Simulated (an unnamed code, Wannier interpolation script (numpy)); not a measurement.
## InBi: Hall response under strain

Aim: follow the Hall conductivities of InBi as the cell is strained.

Main program and level: unnamed code; PBE, plane waves, spinors with spin–orbit coupling; Wannier interpolation.

### 1. Set-up

The structure is cubic, space group F-43m (No. 216). Conventional cell: a = 6.767 Å, b = 6.767 Å, c = 6.767 Å, α = 90.00°, β = 90.00°, γ = 90.00°. In has 4 Bi at 2.93 Å nearest. Bi has 4 In at 2.93 Å nearest. Farther neighbours are not listed.

Coordinates:

```cif
data_structure
_symmetry_space_group_name_H-M 'P 1'
_symmetry_Int_Tables_number 1
_cell_length_a 4.7850
_cell_length_b 4.7850
_cell_length_c 4.7850
_cell_angle_alpha 60.000
_cell_angle_beta 60.000
_cell_angle_gamma 60.000
_cell_volume 77.47
loop_
_atom_site_label
_atom_site_type_symbol
_atom_site_fract_x
_atom_site_fract_y
_atom_site_fract_z
_atom_site_occupancy
In1 In 0.00000 0.00000 0.00000 1
Bi2 Bi 0.25000 0.25000 0.25000 1
```

The cell is taken from the Materials Project. The cell comes from a database of computed structures and need not be a phase that has been made.

### 2. SCF on spinors, the unnamed code

Without spin–orbit coupling the spin Hall conductivity of a non-magnetic crystal vanishes, so the run uses two-component states. It also sets the energy scale for the windows of the Wannier step. A path through the zone is solved too, as a test for the model.

The input, input.yaml:

```yaml
crystal:
  lattice:
    - [0.0, 3.38353831, 3.38353831]
    - [3.38353831, 0.0, 3.38353831]
    - [3.38353831, 3.38353831, 0.0]
  atoms:
    - { symbol: In, position: [0.0, 0.0, 0.0] }
    - { symbol: Bi, position: [0.25, 0.25, 0.25] }
kpoints:
  mp_grid: { grid: [6, 6, 6] }
  band_path:
    path:
      - [0.0, 0.0, 0.0]
      - [-0.5, -0.5, 0.0]
      - [-0.375, -0.375, 0.25]
      - [-0.375, 0.0, 0.375]
      - [0.0, 0.0, 0.0]
      - [0.0, 0.0, 0.5]
    npoints: 15
scf:
  occupations: { method: fermi_dirac, width: 0.05 }
  n_extra_bands: 10
  max_iter: 120
hamiltonian:
  xc: pbe
magnetization:
  noncollinear: true
  spin_orbit: true
output:
  write_bands: true
  eigenvalues: true
checkpoint:
  write: ck
```

On the command line:

```sh
dft run input.yaml --threads 4 --pin off --max-ram 9216MiB --backend cpu --events-out ev --progress --plain --runs-dir out
```

Numbers of over 12 decimals in the logs are rounded to 6 here.

Output:

```text
scf.n_extra_bands = 10 over 28 filled bands (N_el = 28.0): the run solves 38 bands
Engine: dft, x86_64-unknown-linux-gnu
Pseudopotentials: kind: paw_fr
Pseudopotential: In, paw_fr, valence charge 13, recommended cutoff 420 eV (normal), In.paw#standard-fr
Pseudopotential: Bi, paw_fr, valence charge 15, recommended cutoff 420 eV (normal), Bi.paw#standard-fr
Functional definition: PBE
[...]
k-point 0: bands = [... 24 lower, 5.4629, 5.4629, 7.6032, 7.6032, 7.6032, 7.6032, 9.4836, 9.4836, ... 6 higher]
  k-point 1: bands = [... 24 lower, 5.6963, 5.6963, 7.2435, 7.2447, 7.4291, 7.4291, 9.9984, 9.9984, ... 6 higher]
  k-point 2: bands = [... 24 lower, 5.4207, 5.4207, 6.7562, 6.7562, 7.0244, 7.0244, 10.4111, 10.4111, ... 6 higher]
  k-point 15: bands = [... 24 lower, 3.7090, 4.4962, 4.7870, 4.8363, 8.8626, 9.3855, 9.4126, 9.7445, ... 6 higher]
[key lines of the parts left out:]
SCF converged after 7 iterations
Magnetization: |M| = 0.0000 μB,  M = (+0.0000, +0.0000, +0.0000) μB
Free energy (F): -18038.171874 eV
Fermi energy:    7.048478 eV
```

Elapsed: 6 s, on 4 threads of Intel Xeon Platinum 8375C at 2.90GHz (Ice Lake), shared host; peak memory 0.83 GiB.

Read from the output:

```
Fermi energy : 7.048 eV
```

The run, held to time reversal, converged; its Fermi energy lies at 7.05 eV on this program's zero.

### 3. Overlaps and projections

The dense sums are done on a tight-binding model made from this coarse mesh. The frozen window covers the Fermi energy, where the model has to be best; the outer window reaches high to give the trial orbitals states to project on.

Trial orbitals: In 5s, In 5p, Bi 6s and Bi 6p (16 spinor functions). The windows are counted from the Fermi energy of the run before: outer to 12.7 eV above it, frozen to 2.6 eV.

input.yaml, the sections that differ from step 2:

```yaml
kpoints:
  mp_grid: { grid: [6, 6, 6] }
checkpoint:
  read: ck
output:
  wannier:
    kmesh: [4, 4, 4]
    projections:
      - { species: In, l: s, shell: 5 }
      - { species: In, l: p, shell: 5 }
      - { species: Bi, l: s, shell: 6 }
      - { species: Bi, l: p, shell: 6 }
    seedname: w
    disentanglement: { window: [-4.6, 19.71], frozen_window: [-4.6, 9.64] }
# crystal, scf, hamiltonian, magnetization: as in step 2
```

Output:

```text
[...]
Crystal: 2 atoms, lattice volume = 77.472 Å³
Basis set: ecut = 420 eV, 1459 PW (Γ)
Bands: 38, of which v1, the nominal top of the filled ones, is band 28 counted from 1 (27 counted from 0)
Symmetry: 24 space group operations + 24 with time reversal
[...]
k-points: 16 of 216 (time reversal used)
Projection manifold: j_resolved (fully-relativistic pseudo-atomic orbitals)
[...]
k-point 0: bands = [... 24 lower, 5.4630, 5.4630, 7.6033, 7.6033, 7.6033, 7.6033, 9.4836, 9.4836, ... 6 higher]
  k-point 1: bands = [... 24 lower, 5.6964, 5.6964, 7.2436, 7.2448, 7.4292, 7.4292, 9.9985, 9.9985, ... 6 higher]
  k-point 2: bands = [... 24 lower, 5.4208, 5.4208, 6.7562, 6.7563, 7.0246, 7.0246, 10.4112, 10.4112, ... 6 higher]
  k-point 15: bands = [... 24 lower, 3.7091, 4.4963, 4.7871, 4.8363, 8.8627, 9.3857, 9.4128, 9.7447, ... 6 higher]
[key lines of the parts left out:]
SCF converged after 3 iterations
Magnetization: |M| = 0.0000 μB,  M = (+0.0000, +0.0000, +0.0000) μB
Free energy (F): -18038.171874 eV
Fermi energy:    7.048591 eV
```

Wall time 7.8 s (4 threads); peak memory 0.87 GiB; 27 s of CPU time.

The run warns that some states missed the solver's threshold; the test on the path below shows whether that reached the model.

The run wrote the overlaps, projections and energies for the next step.

### 4. Interpolation on dense meshes

Now the model is summed over the zone. Several meshes show the convergence; the finer ones use the symmetry of the state to skip equivalent points.

A script picks the subspace from the projections, lowers the spread by a short descent, and takes spin and orbital operators from the orthonormalised projections. Pairs of states closer than 0.02 eV are damped in the spin and orbital sums (the key broadening serves the optics alone). Meshes are rounded to multiples of the Wannier mesh, and the results are averaged over the point group, which imposes its zeros and equalities. The tops of the windows are set anew from the energies on the Wannier mesh. 

The input, berry.in:

```
seed = w
model = projections
fermi_energy = 7.04848
temperature = 300
threads = 4
electrons = 8
meshes = 24 24 24  52 52 52  80 80 80
reduce_mesh = true
outer_window = -4.6 19.61
frozen_window = -4.6 9.89
subspace_iterations = 15
spread_steps = 150
start = atomic
broadening = 0.05
plane = -0.5 -0.0 -0.5  1 0 0  0 0 1
plane_points = 61
node_window = 0.2
node_mesh = 14
bands_file = bands.tsv
path = 0 0 0  -0.5 -0.5 0  -0.375 -0.375 0.25  -0.375 -0 0.375  0 0 0  0 0 0.5
check_window = 1.5
```

On the command line:

```sh
python berry.py berry.in
```

Output:

```text
Wannier interpolation of Berry-phase quantities

 bands 52, functions 16, k-points 64 (4 4 4), neighbours 8
 states in the outer window: 27 to 31; frozen: 9 to 12
 subspace: Omega_I = 29.8504 A^2 after 15 iterations; least singular value of the projections 3.83e-01; spread descent 14 steps; share on the trial orbitals 0.9857
 total spread 43.5939 A^2
   n      centre (A)                     spread (A^2)
   1    0.0000    0.0000    0.0000     2.0646
   2    0.0000    0.0000    0.0000     2.0646
   3    0.0000    0.0000    0.0000     3.2537
   4    0.0000    0.0000    0.0000     3.2537
   5    0.0000    0.0000    0.0000     3.2536
   6    0.0000    0.0000    0.0000     3.2536
[...]
sums are averaged over 48 operations of the point group (24 with time reversal)
 Fermi level of the model for 8 electrons at 300 K: 7.2112 eV (+163 meV from the typed one)

 bands on the path within 1.5 eV of the Fermi level: miss against the run's own, r.m.s. 43.9 meV, largest 177 meV (474 levels)
 model ready after 2 s

 anomalous Hall conductivity at the Fermi level (S/cm)
   mesh            T = 0: yz          zx          xy    |  T: yz          zx          xy       seconds   points summed
   24   24   24          0.0         0.0         0.0  |         0.0         0.0         0.0       1.7     13824
   52   52   52          0.0         0.0         0.0  |         0.0         0.0         0.0       0.7      5376
   80   80   80          0.0         0.0         0.0  |         0.0         0.0         0.0       2.1     16384
 mesh 24 24 24: spin Hall z:xy x:yz y:zx      94.4      94.4      94.4; orbital    -942.2    -942.2    -942.2; Nernst   0.000   0.000   0.000
 mesh 52 52 52: spin Hall z:xy x:yz y:zx      88.0      88.0      88.0; orbital    -948.8    -948.8    -948.8; Nernst   0.000   0.000   0.000
 mesh 80 80 80: spin Hall z:xy x:yz y:zx      86.0      86.0      86.0; orbital    -950.9    -950.9    -950.9; Nernst   0.000   0.000   0.000
 largest part removed by the averaging on the shifted mesh 24 24 24 (noise of model and mesh): ahc 6, shc 28, ohc 33

 at the Fermi level, T = 300 K: states below 8.000, density of states 0.229 /eV a cell
[...]
plasma energies xx yy zz (eV):    2.154    2.154    2.154
[...]
spin Hall conductivity ((hbar/e) S/cm); rows current, columns field
   x         0.0        0.0        0.0
             0.0        0.0       86.0
             0.0      -86.0        0.0
   y         0.0        0.0      -86.0
             0.0        0.0        0.0
            86.0        0.0        0.0
   z         0.0       86.0        0.0
           -86.0        0.0        0.0
             0.0        0.0        0.0
 orbital (atom-centred) Hall conductivity ((hbar/e) S/cm); rows current, columns field
   x         0.0        0.0        0.0
             0.0        0.0     -950.9
             0.0      950.9        0.0
   y         0.0        0.0      950.9
             0.0        0.0        0.0
          -950.9        0.0        0.0
   z         0.0     -950.9        0.0
           950.9        0.0        0.0
             0.0        0.0        0.0
[...]
curvature map on 61 x 61 points: largest |Omega| x y z (A^2)       18.2        4.8       12.8

 touching points of neighbouring bands within 0.2 eV: 3 found (0 s; the search isn't exhaustive)
    k (fractional)              lower band  E-EF (eV)  Chern number
   0.0101   0.0101  -0.1988        7      -0.108 line or unresolved
  -0.2019  -0.1963  -0.1963        7      -0.069 line or unresolved
  -0.2154  -0.2154  -0.2067        7      -0.127 line or unresolved

 done after 7 s
```

Elapsed: 7.6 s, on 4 threads; peak memory 0.17 GiB; 22 s of CPU time.

Counting electrons on the dense mesh moves the Fermi energy by +163 meV from the typed one; the mesh and smearing of the self-consistent run and the miss of the model all enter. All sums of the script use the moved value.

The model follows the run's bands within 1.5 eV of the Fermi energy to 44 meV r.m.s. and 177 meV at worst, inside the 50 and 400 meV that were set as limits.

On the meshes from coarse to fine the spin Hall component z:xy at 300 K reads 94, 88 and 86 (hbar/e) S/cm. The last step changes it by about 2 %, so at the Fermi energy the sum has settled for this model.

T = 300 K, mesh [80, 80, 80]. The spin Hall conductivity, z:xy = x:yz = y:zx by shift of the Fermi energy, zero at the neutral filling:

| shift of the Fermi energy (eV) | spin Hall conductivity, z:xy = x:yz = y:zx ((hbar/e) S/cm) |
| --- | --- |
| -1.50 | 771 |
| -1.35 | 810 |
| -1.20 | 795 |
| -1.05 | 782 |
| -0.95 | 777 |
| -0.80 | 761 |
| -0.65 | 586 |
| -0.50 | 398 |
| -0.35 | 286 |
| -0.20 | 174 |
| -0.05 | 106 |
| 0.00 | 86 |
| 0.05 | 67.6 |
| 0.20 | 22.4 |
| 0.35 | -29.7 |
| 0.50 | -128 |
| 0.65 | -154 |
| 0.80 | -137 |
| 0.95 | -91.6 |
| 1.05 | -35.6 |
| 1.20 | 51 |
| 1.35 | 258 |
| 1.50 | 424 |

### 5. The state with spin–orbit coupling, the unnamed code

The cell is changed (axial strain +0.080, counted from the unstrained cell), and the chain is run anew.

The cell differs from the one that the last finished run ended in (a 4.785 → 4.894 Å, b 4.785 → 4.604 Å, c 4.785 → 4.894 Å, α 60.0 → 61.9°, β 60.0 → 56.1°, γ 60.0 → 61.9°).

input.yaml, the sections that differ from step 3:

```yaml
crystal:
  lattice:
    - [0.0, 3.65422137, 3.25581126]
    - [3.25581126, 0.0, 3.25581126]
    - [3.25581126, 3.65422137, 0.0]
  atoms:
    - { symbol: In, position: [0.0, 0.0, 0.0] }
    - { symbol: Bi, position: [0.25, 0.25, 0.25] }
kpoints:
  mp_grid: { grid: [6, 6, 6] }
  band_path:
    path:
      - [0.0, 0.0, 0.0]
      - [0.5, 0.5, 0.0]
      - [0.75, 0.5, 0.25]
      - [0.5, 0.0, 0.0]
      - [0.0, 0.0, 0.0]
      - [0.5, 0.0, 0.5]
    npoints: 15
output:
  write_bands: true
  eigenvalues: true
checkpoint:
  write: ck
# scf, hamiltonian, magnetization: as in step 3
```

On the command line:

```sh
dft run input.yaml --threads 4 --pin off --max-ram 9216MiB --backend cpu --events-out ev --progress --plain --runs-dir out
```

Output:

```text
[...]
Crystal: 2 atoms, lattice volume = 77.472 Å³
Basis set: ecut = 420 eV, 1509 PW (Γ)
Bands: 38, of which v1, the nominal top of the filled ones, is band 28 counted from 1 (27 counted from 0)
Symmetry: 8 space group operations + 8 with time reversal
[...]
k-points: 30 of 216 (time reversal used)
Projection manifold: j_resolved (fully-relativistic pseudo-atomic orbitals)
[...]
k-point 0: bands = [... 24 lower, 5.4228, 5.4228, 7.3946, 7.3946, 7.8239, 7.8239, 9.5181, 9.5181, ... 6 higher]
  k-point 1: bands = [... 24 lower, 5.6396, 5.6747, 7.1288, 7.2685, 7.4961, 7.5055, 9.8107, 9.9786, ... 6 higher]
  k-point 2: bands = [... 24 lower, 5.3574, 5.3627, 6.7696, 6.8055, 7.0033, 7.0195, 10.3144, 10.4426, ... 6 higher]
  k-point 29: bands = [... 24 lower, 4.7524, 4.7524, 5.6360, 5.6360, 8.4251, 8.4251, 8.7645, 8.7645, ... 6 higher]
[key lines of the parts left out:]
SCF converged after 8 iterations
Magnetization: |M| = 0.0000 μB,  M = (+0.0000, +0.0000, +0.0000) μB
Free energy (F): -18038.138503 eV
Fermi energy:    7.035821 eV
```

The job ended after 7.6 s (4 threads; peak memory 0.89 GiB).

This step gave:

```
Fermi energy : 7.036 eV
```

The run, held to time reversal, converged; its Fermi energy lies at 7.04 eV on this program's zero.

### 6. Wannier functions

The Wannier step is made anew for this run.

Trial orbitals: In 5s, In 5p, Bi 6s and Bi 6p (16 spinor functions). The windows are counted from the Fermi energy of the run before: outer to 12.5 eV above it, frozen to 2.8 eV.

input.yaml, the sections that differ from step 5:

```yaml
kpoints:
  mp_grid: { grid: [6, 6, 6] }
checkpoint:
  read: ck
output:
  wannier:
    kmesh: [4, 4, 4]
    projections:
      - { species: In, l: s, shell: 5 }
      - { species: In, l: p, shell: 5 }
      - { species: Bi, l: s, shell: 6 }
      - { species: Bi, l: p, shell: 6 }
    seedname: w
    disentanglement:
      window: [-4.58, 19.56]
      frozen_window: [-4.58, 9.79]
      conv_tol: 1.0e-07
      mix: 0.5
    minimise: true
    conv_tol: 1.0e-05
    max_iter: 1500
    write_tb: true
# crystal, scf, hamiltonian, magnetization: as in step 5
```

Output:

```text
[...]
Crystal: 2 atoms, lattice volume = 77.472 Å³
Basis set: ecut = 420 eV, 1509 PW (Γ)
Bands: 38, of which v1, the nominal top of the filled ones, is band 28 counted from 1 (27 counted from 0)
Symmetry: 8 space group operations + 8 with time reversal
[...]
k-points: 30 of 216 (time reversal used)
Projection manifold: j_resolved (fully-relativistic pseudo-atomic orbitals)
[...]
Wannier search: line search 1 of at most 1500: gauge-dependent spread (as the search counts it) 14.2734689 Å², largest recent change 2.7e0 Å² and fall left 1.3e-2 Å² against conv_tol 1.0e-5 Å², 0 stops escaped
WARN: <dir> by an estimate from the overlaps, the levels of the selected subspace lie 0.022 eV from the frozen bands on average, midway between mesh points. Up to 0.02 eV counts as a good interpolation. More projections, another frozen window or a finer output.wannier.kmesh can bring them closer
[key lines of the parts left out:]
SCF converged after 3 iterations
Magnetization: |M| = 0.0000 μB,  M = (+0.0000, +0.0000, +0.0000) μB
Free energy (F): -18038.138503 eV
Fermi energy:    7.035823 eV
```

It took 13 s on 4 threads; peak memory 0.9 GiB.

Read from the output:

```yaml
gauge_invariant_spread: 30.63 Å²
total_spread: 35.52 Å²
line_searches_of_the_spread: 24
subspace_iterations: 44
mean_miss_of_frozen_states_between_mesh_points: 0.02220 eV
```

The run warns that some states missed the solver's threshold; the test on the path below shows whether that reached the model.

(Continued in part 2 of 2.)

[Logs and program files are shortened in this print: banners, set-up blocks, solver, clock and traceback lines can be left out without a mark of their own.]

[Logs are printed without paths, hosts, clocks, repeated set-up lines and the standing remarks that a program may print on its own settings, such as how far it seeks lower states.]

[Hosts, paths, dates, database ids (printed as entryN), source tags and the programs' standing remarks are cut or masked in the printed files.]

[Where a cell is said to come from a database of computed structures, the database is the Materials Project.]

[Lattice constants of own cells that a recipe calls measured were typed without a cited source.]
